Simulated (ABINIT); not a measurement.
**ZrSiS (P4/nmm): zone-centre phonons**

Aim: the zone-centre modes of ZrSiS (P4/nmm).

Method: DFT LDA, scalar-relativistic, plane waves, PseudoDojo norm-conserving pseudopotentials, in ABINIT 10.8.3.

### Step 1. The starting structure

The structure is tetragonal, space group P4/nmm (No. 129). The conventional cell has a = 3.544 Å, b = 3.544 Å, c = 8.055 Å, α = 90.00°, β = 90.00°, γ = 90.00°. Nearest to Zr lie 5 S at 2.65 to 2.82 Å and 4 Si at 2.82 Å. Si has 4 Si at 2.51 Å and 4 Zr at 2.82 Å nearest. S has 5 Zr at 2.65 to 2.82 Å nearest. Farther neighbours and most contacts between anions are not listed.

### Step 2. A probe with smearing

A first run with smearing and empty bands tells whether the crystal has a gap, which decides between fixed occupations and smearing later on.

File probe.abi:

```
# ground state
tolvrs 1.0d-08
prtden 1
prtwf 1

# basis, mesh and filling
ecut 29.0
ngkpt 6 6 2
nshiftk 1
shiftk 0.0 0.0 0.0
istwfk *1
occopt 7
tsmear 0.005
nband 31
nstep 100
diemac 9.0
prtebands 0
prtgsr 0
useylm 1

# cell and atoms
acell 3*1.0 Angstrom
rprim 
    3.544 0.0 0.0
    0.0 3.544 0.0
    0.0 0.0 8.055
ntypat 3
znucl 40 14 16
natom 6
typat 1 1 2 2 3 3
xred 
    0.0 0.5 0.2725000000
    0.5 0.0 0.7275000000
    0.0 0.0 0.0
    0.5 0.5 0.0
    0.0 0.5 0.6220000000
    0.5 0.0 0.3780000000
pp_dirpath "./pseudo"
pseudos "Zr.upf, Si.upf, S.upf"
```

Command:

```
> OMP_NUM_THREADS=1 mpirun -n 16 abinit probe.abi > probe.log
```

Numbers of over 12 decimals in the logs are rounded to 6 here.

probe.abo, the main output file:

```text
[banners, grids, parts of the stress and lines that vanish by symmetry left out]
- input  file    -> probe.abi
- output file    -> probe.abo
- root for input  files -> probei
[...]
Symmetries : space group P4/n m m (#129); Bravais tP (primitive tetrag.)
[...]
mpw =        5132          nfft =       97200          nkpt =          20
[...]
== DATASET  1 ==================================================================
[...]
-    --> not optimal distribution: autoparal keyword recommended in input file <--
[...]
cutoff_energies: {ecut:  29.0, pawecutdg:  -1.0, }
[...]
ETOT  1  -132.12663816706    -1.321E+02 7.569E-02 1.552E+03
 ETOT  2  -132.15588126026    -2.924E-02 2.901E-02 1.758E+03
 ETOT  3  -132.30786670976    -1.520E-01 7.713E-03 6.742E-01
 ETOT  4  -132.30809978724    -2.331E-04 6.478E-03 4.296E-01
 ETOT  5  -132.30812272532    -2.294E-05 1.568E-03 1.087E-02
 ETOT  6  -132.30812521619    -2.491E-06 1.345E-03 6.231E-04
 ETOT  7  -132.30812526983    -5.364E-08 3.950E-04 1.435E-05
 ETOT  8  -132.30812527153    -1.701E-09 6.907E-04 3.767E-07
 ETOT  9  -132.30812527158    -4.505E-11 1.877E-04 9.971E-09
 At SCF step    9       vres2   =  9.97E-09 < tolvrs=  1.00E-08 =>converged.
[...]
sigma(1 1)=  1.77028969E-04  sigma(3 2)=  0.00000000E+00
  sigma(2 2)=  1.77028969E-04  sigma(3 1)=  0.00000000E+00
  sigma(3 3)=  1.83366024E-04  sigma(2 1)=  0.00000000E+00
[...]
convergence: {deltae: -4.505E-11, res2:  9.971E-09, residm:  1.877E-04, diffor: null, }
etotal    :  -1.32308125E+02
[...]
sigma(1 1)=  1.77028969E-04  sigma(3 2)=  0.00000000E+00
  sigma(2 2)=  1.77028969E-04  sigma(3 1)=  0.00000000E+00
  sigma(3 3)=  1.83366024E-04  sigma(2 1)=  0.00000000E+00
[...]
- sigma(1 1)=  5.20837209E+00  sigma(3 2)=  0.00000000E+00
- sigma(2 2)=  5.20837209E+00  sigma(3 1)=  0.00000000E+00
- sigma(3 3)=  5.39481467E+00  sigma(2 1)=  0.00000000E+00
[...]
fcart     -0.0000000000E+00 -0.0000000000E+00 -5.2604305305E-03
           strten      1.7702896909E-04  1.7702896909E-04  1.8336602366E-04
================================================================================

[key lines of the parts left out:]
pressure_GPa:  -5.2705E+00
```

Elapsed: 14 s, on 16 MPI ranks of Arm Neoverse V2, shared host; 3.6 min of CPU time.

This step gave:

| Property | Result |
| --- | --- |
| volume per atom | 16.86 Å³ |
| pressure | -5.271 GPa |
| gap on the k-mesh | 0 eV |

No gap opens on this mesh, so smearing is kept; the printed pressure holds the stress of the finite basis too.

### Step 3. Relaxing the cell and atoms

The harmonic expansion needs vanishing forces, and a free crystal bears no stress, so cell and atoms are brought to rest. Stress is more sensitive to the basis than forces are: the last 3 Ha under the cutoff are smoothed with ecutsm, and the cutoff is raised above that of the later runs.

File relax.abi:

```
# relaxation
ionmov 2
optcell 2
dilatmx 1.08
ntime 40
tolmxf 1.0d-05
tolvrs 1.0d-14
prtwf 0
prtden 0
chksymtnons 0

# basis, mesh and filling
ecut 36.0
ecutsm 3.0
ngkpt 6 6 4
nshiftk 1
shiftk 0.0 0.0 0.0
istwfk *1
occopt 7
tsmear 0.01
nband 31
nstep 100
diemac 1000000.0
prtebands 0
prtgsr 0
useylm 1

# cell and atoms
acell 3*1.0 Angstrom
rprim 
    3.544 0.0 0.0
    0.0 3.544 0.0
    0.0 0.0 8.055
ntypat 3
znucl 40 14 16
natom 6
typat 1 1 2 2 3 3
xred 
    0.0 0.5 0.2725000000
    0.5 0.0 0.7275000000
    0.0 0.0 0.0
    0.5 0.5 0.0
    0.0 0.5 0.6220000000
    0.5 0.0 0.3780000000
pp_dirpath "./pseudo"
pseudos "Zr.upf, Si.upf, S.upf"
```

Command:

```
> OMP_NUM_THREADS=1 mpirun -n 16 abinit relax.abi > relax.log
```

relax.abo, the main output file:

```text
[banners, grids, parts of the stress and lines that vanish by symmetry left out]
- input  file    -> relax.abi
- output file    -> relax.abo
- root for input  files -> relaxi
[...]
Symmetries : space group P4/n m m (#129); Bravais tP (primitive tetrag.)
[...]
mpw =        8912          nfft =      144000          nkpt =          30
[...]
== DATASET  1 ==================================================================
[...]
cutoff_energies: {ecut:  36.0, pawecutdg:  -1.0, }
[...]
ETOT  1  -132.12169413511    -1.321E+02 7.318E-02 2.325E+03
 ETOT  2  -132.23872763887    -1.170E-01 2.775E-02 6.641E+02
 ETOT  3  -132.30928841389    -7.056E-02 9.871E-03 1.075E+00
 ETOT  4  -132.30948119135    -1.928E-04 4.894E-03 1.714E+00
 ETOT  5  -132.30953158450    -5.039E-05 3.690E-03 2.393E-02
[...]
At SCF step   12       vres2   =  7.74E-15 < tolvrs=  1.00E-14 =>converged.
[...]
sigma(1 1)=  1.68043782E-04  sigma(3 2)=  0.00000000E+00
  sigma(2 2)=  1.68043782E-04  sigma(3 1)=  0.00000000E+00
  sigma(3 3)=  1.80913655E-04  sigma(2 1)=  0.00000000E+00
[...]
convergence: {deltae:  5.770E-12, res2:  7.744E-15, residm:  7.285E-04, diffor: null, }
etotal    :  -1.32309534E+02
[...]
ETOT  1  -132.26896433447    -1.323E+02 9.640E+02 1.004E+03
[...]
At SCF step   13       vres2   =  8.75E-17 < tolvrs=  1.00E-14 =>converged.
[...]
sigma(1 1)=  9.88754680E-05  sigma(3 2)=  0.00000000E+00
  sigma(2 2)=  9.88754680E-05  sigma(3 1)=  0.00000000E+00
  sigma(3 3)=  1.07509669E-04  sigma(2 1)=  0.00000000E+00
[...]
convergence: {deltae: -3.155E-12, res2:  8.753E-17, residm:  5.500E-04, diffor: null, }
etotal    :  -1.32311030E+02
[...]
ETOT  1  -132.22663488167    -1.322E+02 1.719E+03 2.081E+03
[...]
At SCF step   13       vres2   =  4.06E-16 < tolvrs=  1.00E-14 =>converged.
[...]
sigma(1 1)= -6.64581712E-06  sigma(3 2)=  0.00000000E+00
  sigma(2 2)= -6.64581712E-06  sigma(3 1)=  0.00000000E+00
  sigma(3 3)= -7.41393361E-06  sigma(2 1)=  0.00000000E+00
[...]
convergence: {deltae: -2.387E-12, res2:  4.065E-16, residm:  5.279E-03, diffor: null, }
etotal    :  -1.32311792E+02
[...]
ETOT  1  -132.31172886984    -1.323E+02 4.988E-06 8.551E-01
[...]
At SCF step   11       vres2   =  1.45E-15 < tolvrs=  1.00E-14 =>converged.
[...]
sigma(1 1)= -1.05273941E-06  sigma(3 2)=  0.00000000E+00
  sigma(2 2)= -1.05273941E-06  sigma(3 1)=  0.00000000E+00
  sigma(3 3)= -2.83173183E-06  sigma(2 1)=  0.00000000E+00
[...]
convergence: {deltae:  4.547E-13, res2:  1.455E-15, residm:  1.775E-06, diffor: null, }
etotal    :  -1.32311802E+02
[...]
ETOT  1  -132.31153762965    -1.323E+02 1.195E-05 6.491E+00
[...]
sigma(1 1)=  6.67577459E-06  sigma(3 2)=  0.00000000E+00
  sigma(2 2)=  6.67577459E-06  sigma(3 1)=  0.00000000E+00
[...]
convergence: {deltae: -2.018E-12, res2:  2.034E-16, residm:  3.370E-06, diffor: null, }
etotal    :  -1.32311820E+02
[...]
ETOT  1  -132.31143437156    -1.323E+02 1.147E-05 1.327E+01
[...]
convergence: {deltae: -1.194E-12, res2:  4.634E-15, residm:  1.483E-06, diffor: null, }
etotal    :  -1.32311827E+02
[...]
ETOT  1  -132.31161355723    -1.323E+02 5.337E-05 7.007E+00
[...]
convergence: {deltae:  2.302E-12, res2:  6.885E-16, residm:  5.783E-06, diffor: null, }
etotal    :  -1.32311830E+02
[...]
ETOT  1  -132.31179330974    -1.323E+02 5.548E-05 1.102E+00
[...]
convergence: {deltae: -3.439E-12, res2:  8.906E-16, residm:  1.960E-06, diffor: null, }
etotal    :  -1.32311832E+02
[...]
ETOT  1  -132.31182925027    -1.323E+02 5.690E-06 3.826E-02
[...]
convergence: {deltae:  2.103E-12, res2:  4.629E-15, residm:  2.844E-06, diffor: null, }
etotal    :  -1.32311832E+02
[...]
ETOT  1  -132.31182913993    -1.323E+02 3.484E-06 1.069E-01
[...]
convergence: {deltae: -2.558E-13, res2:  7.164E-15, residm:  3.432E-06, diffor: null, }
etotal    :  -1.32311832E+02
[...]
ETOT  1  -132.31183074238    -1.323E+02 3.751E-06 5.656E-02
[...]
convergence: {deltae: -5.940E-12, res2:  8.867E-16, residm:  3.699E-06, diffor: null, }
etotal    :  -1.32311833E+02
[...]
ETOT  1  -132.31183191636    -1.323E+02 3.864E-06 2.156E-02
[...]
convergence: {deltae: -3.894E-12, res2:  4.651E-15, residm:  5.184E-06, diffor: null, }
etotal    :  -1.32311833E+02
[...]
ETOT  1  -132.31183255628    -1.323E+02 5.343E-06 6.401E-04
[...]
convergence: {deltae:  5.343E-12, res2:  3.701E-15, residm:  3.356E-06, diffor: null, }
etotal    :  -1.32311833E+02
[...]
ETOT  1  -132.31183218955    -1.323E+02 3.352E-05 1.152E-02
[...]
At SCF step   10       vres2   =  2.27E-16 < tolvrs=  1.00E-14 =>converged.
[...]
sigma(2 2)=  1.44899247E-07  sigma(3 1)=  0.00000000E+00
  sigma(3 3)=  1.93211349E-07  sigma(2 1)=  0.00000000E+00
[...]
convergence: {deltae: -5.372E-12, res2:  2.265E-16, residm:  3.071E-06, diffor: null, }
etotal    :  -1.32311833E+02
[...]
ETOT  1  -132.31183250964    -1.323E+02 2.960E-06 4.217E-03
[...]
ETOT  9  -132.31183266440     5.485E-12 4.352E-06 1.424E-14
 ETOT 10  -132.31183266441    -1.125E-11 2.653E-06 4.798E-17
 At SCF step   10       vres2   =  4.80E-17 < tolvrs=  1.00E-14 =>converged.
[...]
sigma(1 1)=  2.89963696E-08  sigma(3 2)=  0.00000000E+00
  sigma(2 2)=  2.89963696E-08  sigma(3 1)=  0.00000000E+00
  sigma(3 3)=  1.31202770E-08  sigma(2 1)=  0.00000000E+00
[...]
convergence: {deltae: -1.125E-11, res2:  4.798E-17, residm:  2.653E-06, diffor: null, }
etotal    :  -1.32311833E+02
[...]
At Broyd/MD step  15, gradients are converged :
[...]
sigma(1 1)=  2.89963696E-08  sigma(3 2)=  0.00000000E+00
  sigma(2 2)=  2.89963696E-08  sigma(3 1)=  0.00000000E+00
  sigma(3 3)=  1.31202770E-08  sigma(2 1)=  0.00000000E+00
[...]
- sigma(1 1)=  8.53102646E-04  sigma(3 2)=  0.00000000E+00
- sigma(2 2)=  8.53102646E-04  sigma(3 1)=  0.00000000E+00
- sigma(3 3)=  3.86011877E-04  sigma(2 1)=  0.00000000E+00
[...]
fcart     -0.0000000000E+00 -0.0000000000E+00 -1.3527142715E-06
           strten      2.8996369568E-08  2.8996369568E-08  1.3120277021E-08
================================================================================

[key lines of the parts left out:]
pressure_GPa:  -6.9741E-04
Total energy (etotal) [Ha]= -1.32311832664409E+02
```

The job ended after 5.7 min (16 MPI ranks; 1.5 h of CPU time).

Step by step:

| step | energy less that of the first step (eV) | largest force (eV/Å) | volume (Å³) |
| --- | --- | --- | --- |
| 1 | 0.0000 | 0.2497 | 101.17 |
| 2 | -0.0407 | 0.1752 | 99.61 |
| 3 | -0.0615 | 0.0949 | 97.44 |
| 4 | -0.0617 | 0.0842 | 97.53 |
| 5 | -0.0622 | 0.0471 | 97.66 |
| 6 | -0.0624 | 0.0199 | 97.64 |
| 7 | -0.0625 | 0.0254 | 97.58 |
| 8 | -0.0625 | 0.0209 | 97.54 |
| 9 | -0.0625 | 0.0110 | 97.53 |
| 10 | -0.0626 | 0.0045 | 97.54 |
| 11 | -0.0626 | 0.0021 | 97.55 |
| 12 | -0.0626 | 0.0016 | 97.55 |
| 13 | -0.0626 | 0.0007 | 97.55 |
| 14 | -0.0626 | 0.0004 | 97.55 |
| 15 | -0.0626 | 0.0001 | 97.54 |

| conventional cell, symmetrised | before | after | change |
| --- | --- | --- | --- |
| a (Å) | 3.544 | 3.501 | -1.2 % |
| b (Å) | 3.544 | 3.501 | -1.2 % |
| c (Å) | 8.055 | 7.959 | -1.2 % |
| volume (Å³/atom) | 16.86 | 16.26 | -3.6 % |

The atoms that moved most (Å, as changes of fractional coordinates times the final cell):

| atom | dx | dy | dz | length |
| --- | --- | --- | --- | --- |
| S5 | 0.000 | 0.000 | -0.013 | 0.013 |
| S6 | 0.000 | 0.000 | 0.013 | 0.013 |
| Zr1 | 0.000 | 0.000 | -0.009 | 0.009 |
| Zr2 | 0.000 | 0.000 | 0.009 | 0.009 |

The relaxed structure:

```cif
data_structure
_symmetry_space_group_name_H-M 'P 1'
_symmetry_Int_Tables_number 1
_cell_length_a 3.5008
_cell_length_b 3.5008
_cell_length_c 7.9589
_cell_angle_alpha 90.000
_cell_angle_beta 90.000
_cell_angle_gamma 90.000
_cell_volume 97.54
loop_
_atom_site_label
_atom_site_type_symbol
_atom_site_fract_x
_atom_site_fract_y
_atom_site_fract_z
_atom_site_occupancy
Zr1 Zr 0.00000 0.50000 0.27140 1
Zr2 Zr 0.50000 0.00000 0.72860 1
Si3 Si 0.00000 0.00000 0.00000 1
Si4 Si 0.50000 0.50000 0.00000 1
S5 S 0.00000 0.50000 0.62038 1
S6 S 0.50000 0.00000 0.37962 1
```

Read from the output:

* volume per atom: 16.26 Å³
* pressure: -6.97e-4 GPa

The volume changes by -3.6 % in this run and stands -3.6 % from the first cell.

### Step 4. Self-consistent run for the response

First-order wavefunctions inherit every error of the ground state, hence the very tight tolvrs. Smearing stays on, as the first look found no gap above 0.3 eV.

File gs.abi:

```
# ground state
tolvrs 1.0d-16
prtden 1
prtwf 1

# basis, mesh and filling
ecut 29.0
ngkpt 8 8 4
nshiftk 1
shiftk 0.0 0.0 0.0
istwfk *1
occopt 7
tsmear 0.01
nband 31
nstep 100
diemac 1000000.0
prtebands 0
prtgsr 0
useylm 1

# cell and atoms
acell 3*1.0 Angstrom
rprim 
    3.500847177 0.0 0.0
    0.0 3.500847177 0.0
    0.0 0.0 7.958856568
ntypat 3
znucl 40 14 16
natom 6
typat 1 1 2 2 3 3
xred 
    0.0 0.5 0.2713983951
    0.5 0.0 0.7286016049
    0.0 0.0 0.0
    0.5 0.5 0.0
    0.0 0.5 0.6203842953
    0.5 0.0 0.3796157047
pp_dirpath "./pseudo"
pseudos "Zr.upf, Si.upf, S.upf"
```

Command:

```
> OMP_NUM_THREADS=1 mpirun -n 16 abinit gs.abi > gs.log
```

gs.abo, the main output file:

```text
[banners, grids, parts of the stress and lines that vanish by symmetry left out]
- input  file    -> gs.abi
- output file    -> gs.abo
- root for input  files -> gsi
[...]
Symmetries : space group P4/n m m (#129); Bravais tP (primitive tetrag.)
[...]
mpw =        4976          nfft =       97200          nkpt =          45
[...]
== DATASET  1 ==================================================================
[...]
cutoff_energies: {ecut:  29.0, pawecutdg:  -1.0, }
[...]
ETOT  1  -132.13250256858    -1.321E+02 7.701E-02 1.568E+03
 ETOT  2  -132.25799214575    -1.255E-01 5.939E-02 3.397E+02
 ETOT  3  -132.31099429265    -5.300E-02 9.572E-03 8.475E-01
 ETOT  4  -132.31121745106    -2.232E-04 8.920E-03 1.168E+00
 ETOT  5  -132.31126855749    -5.111E-05 3.248E-03 1.792E-02
[...]
ETOT 14  -132.31127036536    -3.695E-12 3.481E-04 1.788E-16
 ETOT 15  -132.31127036536     2.643E-12 1.822E-04 2.129E-17
 At SCF step   15       vres2   =  2.13E-17 < tolvrs=  1.00E-16 =>converged.
[...]
sigma(1 1)=  1.56725520E-05  sigma(3 2)=  0.00000000E+00
  sigma(2 2)=  1.56725520E-05  sigma(3 1)=  0.00000000E+00
  sigma(3 3)= -6.26042281E-06  sigma(2 1)=  0.00000000E+00
[...]
convergence: {deltae:  2.643E-12, res2:  2.129E-17, residm:  1.822E-04, diffor: null, }
etotal    :  -1.32311270E+02
[...]
sigma(1 1)=  1.56725520E-05  sigma(3 2)=  0.00000000E+00
  sigma(2 2)=  1.56725520E-05  sigma(3 1)=  0.00000000E+00
  sigma(3 3)= -6.26042281E-06  sigma(2 1)=  0.00000000E+00
[...]
- sigma(1 1)=  4.61102398E-01  sigma(3 2)=  0.00000000E+00
- sigma(2 2)=  4.61102398E-01  sigma(3 1)=  0.00000000E+00
- sigma(3 3)= -1.84187998E-01  sigma(2 1)=  0.00000000E+00
[...]
fcart     -0.0000000000E+00 -0.0000000000E+00  2.3088815445E-04
           strten      1.5672551952E-05  1.5672551952E-05 -6.2604228095E-06
================================================================================

[key lines of the parts left out:]
pressure_GPa:  -2.4601E-01
```

Elapsed: 26 s, on 16 MPI ranks; 7 min of CPU time.

Numbers from this step:

- pressure: -0.2460 GPa

The cell stands at -0.25 GPa: the relaxation ran with a smoothed and higher cutoff and on another k mesh.

### Step 5. Zone-centre response

At q = 0 one unit cell holds all displacements. The response is solved for single atoms along the cell's directions, and symmetry skips those that follow from others. The crystal is treated as a metal, which screens a static field, so no field response is asked.

File dfpt_gamma.abi:

```

# common to the responses
getwfk_filepath "gso_WFK"
kptopt 2
nqpt 1
qpt 0.0 0.0 0.0
asr 0
chneut 0

# displacements
rfphon 1
rfatpol 1 6
rfdir 1 1 1
tolvrs 1.0d-10
prtwf 0

# basis, mesh and filling
ecut 29.0
ngkpt 8 8 4
nshiftk 1
shiftk 0.0 0.0 0.0
istwfk *1
occopt 7
tsmear 0.01
nband 31
nstep 100
diemac 1000000.0
prtebands 0
prtgsr 0
useylm 1

# cell and atoms
acell 3*1.0 Angstrom
rprim 
    3.500847177 0.0 0.0
    0.0 3.500847177 0.0
    0.0 0.0 7.958856568
ntypat 3
znucl 40 14 16
natom 6
typat 1 1 2 2 3 3
xred 
    0.0 0.5 0.2713983951
    0.5 0.0 0.7286016049
    0.0 0.0 0.0
    0.5 0.5 0.0
    0.0 0.5 0.6203842953
    0.5 0.0 0.3796157047
pp_dirpath "./pseudo"
pseudos "Zr.upf, Si.upf, S.upf"
```

Command:

```
> OMP_NUM_THREADS=1 mpirun -n 16 abinit dfpt_gamma.abi > dfpt_gamma.log
```

dfpt_gamma.abo, the main output file:

```text
[banners, grids, parts of the stress and lines that vanish by symmetry left out]
- input  file    -> dfpt_gamma.abi
- output file    -> dfpt_gamma.abo
- root for input  files -> dfpt_gammai
[...]
Symmetries : space group P4/n m m (#129); Bravais tP (primitive tetrag.)
[...]
nfft =       97200          nkpt =         132
[...]
== DATASET  1 ==================================================================
[...]
cutoff_energies: {ecut:  29.0, pawecutdg:  -1.0, }
[...]
Perturbation : displacement of atom   1   along direction   1
[...]
-ETOT  1   6.233673     -1.843E+03 4.441E+00 1.172E+03
 ETOT  2   5.060326     -1.173E+00 3.619E-01 3.246E+01
 ETOT  3   5.037621     -2.271E-02 7.770E-02 2.374E+00
 ETOT  4   5.036633     -9.878E-04 5.552E-02 2.537E-02
 ETOT  5   5.036612     -2.055E-05 4.113E-02 1.264E-03
[...]
At SCF step   11       vres2   =  1.12E-11 < tolvrs=  1.00E-10 =>converged.
[...]
Perturbation : displacement of atom   1   along direction   3
[...]
-ETOT  1   54.156495456452     -1.038E+04 2.469E+01 1.373E+05
[...]
At SCF step   13       vres2   =  5.31E-12 < tolvrs=  1.00E-10 =>converged.
[...]
Perturbation : displacement of atom   3   along direction   1
[...]
-ETOT  1   4.507483     -6.695E+01 1.548E+00 1.998E+03
[...]
At SCF step   11       vres2   =  8.99E-13 < tolvrs=  1.00E-10 =>converged.
[...]
Perturbation : displacement of atom   3   along direction   3
[...]
-ETOT  1   53.515296257664     -4.318E+02 3.695E+00 3.091E+05
[...]
At SCF step   12       vres2   =  4.26E-11 < tolvrs=  1.00E-10 =>converged.
[...]
Perturbation : displacement of atom   5   along direction   1
[...]
-ETOT  1   4.837356     -3.070E+02 1.299E+00 1.460E+03
[...]
At SCF step   11       vres2   =  1.53E-11 < tolvrs=  1.00E-10 =>converged.
[...]
Perturbation : displacement of atom   5   along direction   3
[...]
-ETOT  1   25.684579319698     -1.795E+03 3.534E+00 4.392E+04
[...]
ETOT 12   19.942155052786      1.751E-11 8.235E-03 1.745E-10
 ETOT 13   19.942155052726     -5.957E-11 2.837E-03 7.822E-12
 At SCF step   13       vres2   =  7.82E-12 < tolvrs=  1.00E-10 =>converged.
[...]
Phonon wavevector (reduced coordinates) :  0.00000  0.00000  0.00000
 Phonon energies in Hartree :
[...]
Phonon frequencies in cm-1    :
-  2.141928E+00  6.526067E+00  6.526067E+00  1.359509E+02  1.359509E+02
-  1.983922E+02  1.983922E+02  2.128430E+02  2.838405E+02  2.950973E+02
-  2.950973E+02  2.957009E+02  3.075460E+02  3.285974E+02  3.285974E+02
-  3.481100E+02  3.612759E+02  3.612759E+02
[...]
fcart      0.0000000000E+00  0.0000000000E+00  0.0000000000E+00
           strten      0.0000000000E+00  0.0000000000E+00  0.0000000000E+00
================================================================================
```

The job ended after 3.2 min (16 MPI ranks; 52 min of CPU time).

This step gave:

```
largest acoustic frequency at the zone centre before the sum rule : 6.53 cm⁻¹
highest optical zone-centre mode (no LO-TO term)                  : 361.3 cm⁻¹
lowest optical zone-centre mode                                   : 135.9 cm⁻¹
```

The acoustic modes at Γ come out as far as 6.5 cm⁻¹ from zero, where they should vanish, a small numerical error.

(Continued in part 2 of 2.)

[Host names and launcher messages were left out of these logs when they were recorded.]

[Logs are printed without paths, hosts, clocks, repeated set-up lines and the standing remarks that a program may print on its own settings, such as how far it seeks lower states.]

[Hosts, paths, dates, database ids (printed as entryN), source tags and the programs' standing remarks are cut or masked in the printed files.]
